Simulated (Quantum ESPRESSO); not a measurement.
# AlN (F-43m): functionals and potentials for phonons, part 4 of 4

Wanted: the same phonon run on AlN (F-43m) at several levels.

Quantum ESPRESSO 7.5; DFT LDA, scalar-relativistic, plane waves, PseudoDojo norm-conserving pseudopotentials.

So far. Step 11 (Modes with the sum rule, PBE, PseudoDojo NC): With PBE and PseudoDojo NC the highest optical mode lies at 643 cm⁻¹, -4.0 % from the first level, in a cell 4.7 % larger. Step 13 (The LO-TO splitting (0 0 1)): The field moves one mode, from 643 to 872 cm⁻¹; the others stay.

## (16) Linear response at Γ, PBEsol, PseudoDojo NC

Level of this step: DFT PBEsol, scalar-relativistic, plane waves, PseudoDojo norm-conserving pseudopotentials (Quantum ESPRESSO).

It starts from a fresh copy of the ground state of step 15.

ph.in

```
phonons
 &inputph
    prefix='x',
    outdir='./tmp',
    fildyn='g.dyn',
    tr2_ph=1.0d-18,
    epsil=.true.,
 /
0.000000000000 0.000000000000 0.000000000000
```

The run is started by

```
> OMP_NUM_THREADS=1 mpirun -n 4 ph.x -nk 4 -in ph.in > ph.out
```

Output:

```text
[banners, grids, parts of the stress and lines that vanish by symmetry left out]
[banner, memory and clock lines left out]
Program PHONON v.7.5

[...]
Exchange-correlation= PBESOL
                           (   1   4  10   8   0   0   0)
[...]
kinetic-energy cut-off    =      84.0000  Ry
     charge density cut-off    =     336.0000  Ry
     convergence threshold     =      1.0E-18
[...]
Exchange-correlation= PBESOL
                           (   1   4  10   8   0   0   0)
[...]
q = (   0.0000000   0.0000000   0.0000000 )
     25 Sym.Ops. (with q -> -q+G )
     G cutoff =  291.0803  (  14649 G-vectors)     FFT grid: ( 36, 36, 36)
     number of k points=    29
[...]
Mode symmetry, T_d (-43m)  point group:
[...]
Dielectric constant
[...]
End of electric fields calculation
          Dielectric constant in cartesian axis
          (       4.622383359       0.000000000      -0.000000000 )
[...]
Ey  (        0.00000        2.52252        0.00000 )
      Ez  (        0.00000        0.00000        2.52252 )
           atom    2  N     Mean Z*:       -2.52597
      Ex  (       -2.52597       -0.00000       -0.00000 )
      Ey  (       -0.00000       -2.52597       -0.00000 )
      Ez  (       -0.00000       -0.00000       -2.52597 )
          Effective charges Sum: Mean:       -0.00345
[...]
Effective charges (d Force / dE) in cartesian axis with asr applied:
           atom    1  Al    Mean Z*:        2.52424
[...]
atom    2  N     Mean Z*:       -2.52424
[...]
q = (    0.000000000   0.000000000   0.000000000 )
[...]
freq (    1) =      -0.498655 [THz] =     -16.633339 [cm-1]
     freq (    2) =      -0.498655 [THz] =     -16.633339 [cm-1]
     freq (    3) =      -0.498655 [THz] =     -16.633339 [cm-1]
     freq (    4) =      19.677354 [THz] =     656.365891 [cm-1]
     freq (    5) =      19.677354 [THz] =     656.365891 [cm-1]
     freq (    6) =      19.677354 [THz] =     656.365891 [cm-1]
[...]
Mode symmetry, T_d (-43m)  point group:
     freq (   1-   3) =        -16.6  [cm-1]   --> T_2  G_15 P_4   I+R
     freq (   4-   6) =        656.4  [cm-1]   --> T_2  G_15 P_4   I+R
```

Elapsed: 25 s, on 4 MPI ranks of Intel Xeon at 2.70GHz, shared host; 98 s of CPU time.

This step gave:

| Property | Result |
| --- | --- |
| miss of the charge sum rule | 0.003450 e |
| largest acoustic frequency at the zone centre before the sum rule | -16.63 cm⁻¹ |
| highest optical zone-centre mode (no LO-TO term) | 656.4 cm⁻¹ |
| lowest optical zone-centre mode | 656.4 cm⁻¹ |
| mean high-frequency dielectric constant | 4.622 |
| largest Born charge in size (third of the trace) | 2.526 e |

Born charge (rows field, columns displacement), before the sum rule (e), principal values of the symmetric part by kind of site:

| atom | atoms with these values | low | middle | high | mean |
| --- | --- | --- | --- | --- | --- |
| Al1 | 1 | 2.52 | 2.52 | 2.52 | 2.52 |
| N2 | 1 | -2.53 | -2.53 | -2.53 | -2.53 |

In full for N2:

```
-2.53  0.00  0.00
 0.00 -2.53  0.00
 0.00  0.00 -2.53
```

The acoustic modes at Γ come out as far as 16.6 cm⁻¹ from zero, where they should vanish, a sizeable error of basis and grid or of the response kernel of this functional; the Born charges miss their sum rule by 0.0034 e, which is good.

## (17) Modes with the sum rule, PBEsol, PseudoDojo NC

dynmat.in

```
 &input
    fildyn='g.dyn',
    asr='simple',
    fileig='dynmat.eig',
    lperm=.true.,
 /
```

The run is started by

```
> dynmat.x -in dynmat.in > dynmat.out
```

Output:

```text
[banners, grids, parts of the stress and lines that vanish by symmetry left out]
[banner, memory and clock lines left out]
Program DYNMAT v.7.5

     Reading Dynamical Matrix from file g.dyn
     ...Force constants read
     ...epsilon and Z* read
     A direction for q was not specified:TO-LO splitting will be absent

     Polarizability (A^3 units)
     multiply by 0.453009 for Clausius-Mossotti correction
         6.041195    0.000000   -0.000000
         0.000000    6.041195    0.000000
[...]
IR activities are in (D/A)^2/amu units

# mode   [cm-1]    [THz]      IR
    1      0.00    0.0000    0.0000
    2      0.00    0.0000    0.0000
    3      0.00    0.0000    0.0000
    4    656.77   19.6895   15.9434
    5    656.77   19.6895   15.9434
    6    656.77   19.6895   15.9434

Electronic dielectric permittivity tensor (relative, adimensional)
[...]
... with zone-center polar mode contributions
[...]
0.000000    8.383954    0.000000
         0.000000    0.000000    8.383954
```

It took 0.69 s on 1 thread.

This step gave:

```yaml
highest_optical_zone_centre_mode_no_lo_to_term: 656.8 cm⁻¹
lowest_optical_zone_centre_mode: 656.8 cm⁻¹
mean_static_dielectric_constant: 8.384
```

Unit eigenvectors of the mass-weighted matrix after the sum rule; no LO-TO term. The modes at Γ (shares of kinetic energy by element, %):

| mode | frequency (cm⁻¹) | symmetry | Al % | N % |
| --- | --- | --- | --- | --- |
| 1 | 0.0 | acoustic | 66 | 34 |
| 2 | 0.0 | acoustic | 66 | 34 |
| 3 | 0.0 | acoustic | 66 | 34 |
| 4 | 656.8 | T2 | 34 | 66 |
| 5 | 656.8 | T2 | 34 | 66 |
| 6 | 656.8 | T2 | 34 | 66 |

With PBEsol and PseudoDojo NC the highest optical mode lies at 657 cm⁻¹, -1.9 % from the first level, in a cell 3.0 % larger.

## (18) Check by a frozen phonon, PBEsol, PseudoDojo NC

The atoms are moved along one mode, by 0.015 Å at most in any Cartesian component, and the restoring forces give its frequency without the response code: a check of the response kernel of this functional.

frozen.in

```
 &control
    calculation='scf',
    prefix='x',
    outdir='./tmp',
    pseudo_dir='./pseudo',
    tprnfor=.true.,
 /
 &system
    ibrav=0,
    nat=2,
    ntyp=2,
    ecutwfc=84.0,
    occupations='fixed',
    nbnd=6,
 /
 &electrons
    conv_thr=1.0d-11,
    mixing_beta=0.7,
    electron_maxstep=100,
 /
ATOMIC_SPECIES
 Al     26.9815  Al.upf
 N      14.0070  N.upf
CELL_PARAMETERS angstrom
     0.000000000    2.188279410    2.188279410
     2.188279410    0.000000000    2.188279410
     2.188279410    2.188279410    0.000000000
ATOMIC_POSITIONS crystal
 Al    -0.001779407   0.001779407  -0.001779407
 N      0.753427350   0.746572650   0.753427350
K_POINTS automatic
 8 8 8 0 0 0
```

The run is started by

```
> OMP_NUM_THREADS=1 mpirun -n 4 pw.x -nk 4 -in frozen.in > frozen.out
```

Output:

```text
[banners, grids, parts of the stress and lines that vanish by symmetry left out]
[banner, memory and clock lines left out]
Program PWSCF v.7.5

[...]
kinetic-energy cutoff     =      84.0000  Ry
     charge density cutoff     =     336.0000  Ry
     scf convergence threshold =      1.0E-11
[...]
Exchange-correlation= PBESOL
                           (   1   4  10   8   0   0   0)
[...]
4 Sym. Ops. (no inversion) found
[...]
number of k points=    95
[...]
End of self-consistent calculation
[...]
highest occupied, lowest unoccupied level (ev):     6.8605    9.9867
!    total energy              =     -25.52647686 Ry
[...]
convergence has been achieved in  15 iterations
[...]
atom    1 type  1   force =     0.00000000    0.01295629   -0.00000000
     atom    2 type  2   force =    -0.00000000   -0.01295629    0.00000000
     Total force =     0.018323     Total SCF correction =     0.000000

     XML data file, charge density, pseudopotentials, collected wavefunctions
```

Wall time 8.8 s (4 MPI ranks); 34 s of CPU time.

Read from the output:

- gap on the k-mesh: 3.126 eV
- frequency from the forces: 656.6 cm⁻¹
- frequency from linear response: 656.8 cm⁻¹

The forces give 656.6 cm⁻¹ against 656.8 cm⁻¹ from linear response after the sum rule and 656.4 cm⁻¹ before it.

## (19) Modes along a direction of q (0 0 1)

dynmat.in

```
 &input
    fildyn='g.dyn',
    asr='simple',
    fileig='dynmat.eig',
    q(1)=0.0,
    q(2)=0.0,
    q(3)=1.0,
 /
```

The run is started by

```
> dynmat.x -in dynmat.in > dynmat.out
```

Output:

```text
[banner, memory and clock lines left out]
Program DYNMAT v.7.5

     Reading Dynamical Matrix from file g.dyn
     ...Force constants read
     ...epsilon and Z* read

     Polarizability (A^3 units)
     multiply by 0.453009 for Clausius-Mossotti correction
         6.041195    0.000000   -0.000000
         0.000000    6.041195    0.000000
        -0.000000    0.000000    6.041195

     IR activities are in (D/A)^2/amu units

# mode   [cm-1]    [THz]      IR
    1     -0.00   -0.0000    0.0000
    2      0.00    0.0000    0.0000
    3      0.00    0.0000    0.0000
    4    656.77   19.6895   15.9434
    5    656.77   19.6895   15.9434
    6    884.51   26.5171   15.9434
```

Wall time 0.67 s (1 thread).

This step gave:

| Quantity | Value |
| --- | --- |
| highest mode moved by the LO-TO term | 884.5 cm⁻¹ |

Zone-centre frequencies as printed; negative means imaginary. Modes:

| mode | frequency (cm⁻¹) |
| --- | --- |
| 1 | 0 |
| 2 | 0 |
| 3 | 0 |
| 4 | 656.8 |
| 5 | 656.8 |
| 6 | 884.5 |

The field moves one mode, from 657 to 884 cm⁻¹; the others stay.

## (20) All levels side by side

Simple sum rule. Levels:

| functional | potentials | ecutwfc (Ry) | k mesh | volume (Å³/atom) | pressure (GPa) | gap (eV) | optical mode 1 (cm⁻¹) | optical mode 2 (cm⁻¹) | optical mode 3 (cm⁻¹) | mean ε∞ | CPU time (s) |
| --- | --- | --- | --- | --- | --- | --- | --- | --- | --- | --- | --- |
| LDA | PseudoDojo norm-conserving | 84 | 8x8x8 | 10.17 | 0.01 | 3.27 | 669.5 | 669.5 | 669.5 | 4.5 | 198.3 |
| PBE | PseudoDojo norm-conserving | 84 | 8x8x8 | 10.65 | 0.01 | 3.312 | 642.6 | 642.6 | 642.6 | 4.596 | 184.3 |
| PBEsol | PseudoDojo norm-conserving | 84 | 8x8x8 | 10.48 | 0.01 | 3.185 | 656.8 | 656.8 | 656.8 | 4.622 | 121.1 |

## (21) What came out

```yaml
space_group_after_relaxation: F-43m
volume_per_atom: 10.2 Å³
gap_on_the_k_mesh: 3.27 eV
highest_optical_zone_centre_mode_no_lo_to_term: 669.5 cm⁻¹
highest_mode_moved_by_the_lo_to_term: 906.3 cm⁻¹
mean_high_frequency_dielectric_constant: 4.5
largest_born_charge_in_size_third_of_the_trace: 2.53 e
mean_static_dielectric_constant: 8.25
imaginary_optical_modes_at_the_zone_centre_first_level_no_q_mesh_in_this_session: none
highest_listed_optical_mode_lda_with_pseudodojo_nc: 669.5 cm⁻¹
highest_listed_optical_mode_pbe_with_pseudodojo_nc: 642.6 cm⁻¹
highest_listed_optical_mode_pbesol_with_pseudodojo_nc: 656.8 cm⁻¹
```

In words: Counted from their means, the levels span 4.6 % in volume and 4.1 % in the highest listed mode. Levels with a larger cell give a softer mode. At the LDA level the optical modes of AlN (F-43m) at the zone centre (no LO-TO term) lie at 670 cm⁻¹. Along the directions run, the highest mode that the macroscopic field moves lies at 906 cm⁻¹. Lattice motion raises the mean dielectric constant from 4.5 to 8.247. The Born charge of Al is 2.528 e against a formal charge of +3, somewhat under it. The Lyddane-Sachs-Teller relation holds: (ωLO/ωTO)² is 1.83 and ε₀/ε∞ is 1.83. These are harmonic frequencies at zero temperature: anharmonic shifts and linewidths and thermal expansion are left out. The structure comes from a database and need not be the phase that is stable at ambient conditions.

[Host names and launcher messages were left out of these logs when they were recorded.]

[Logs are printed without paths, hosts, clocks, repeated set-up lines and the standing remarks that a program may print on its own settings, such as how far it seeks lower states.]

[Hosts, paths, dates, database ids (printed as entryN), source tags and the programs' standing remarks are cut or masked in the printed files.]
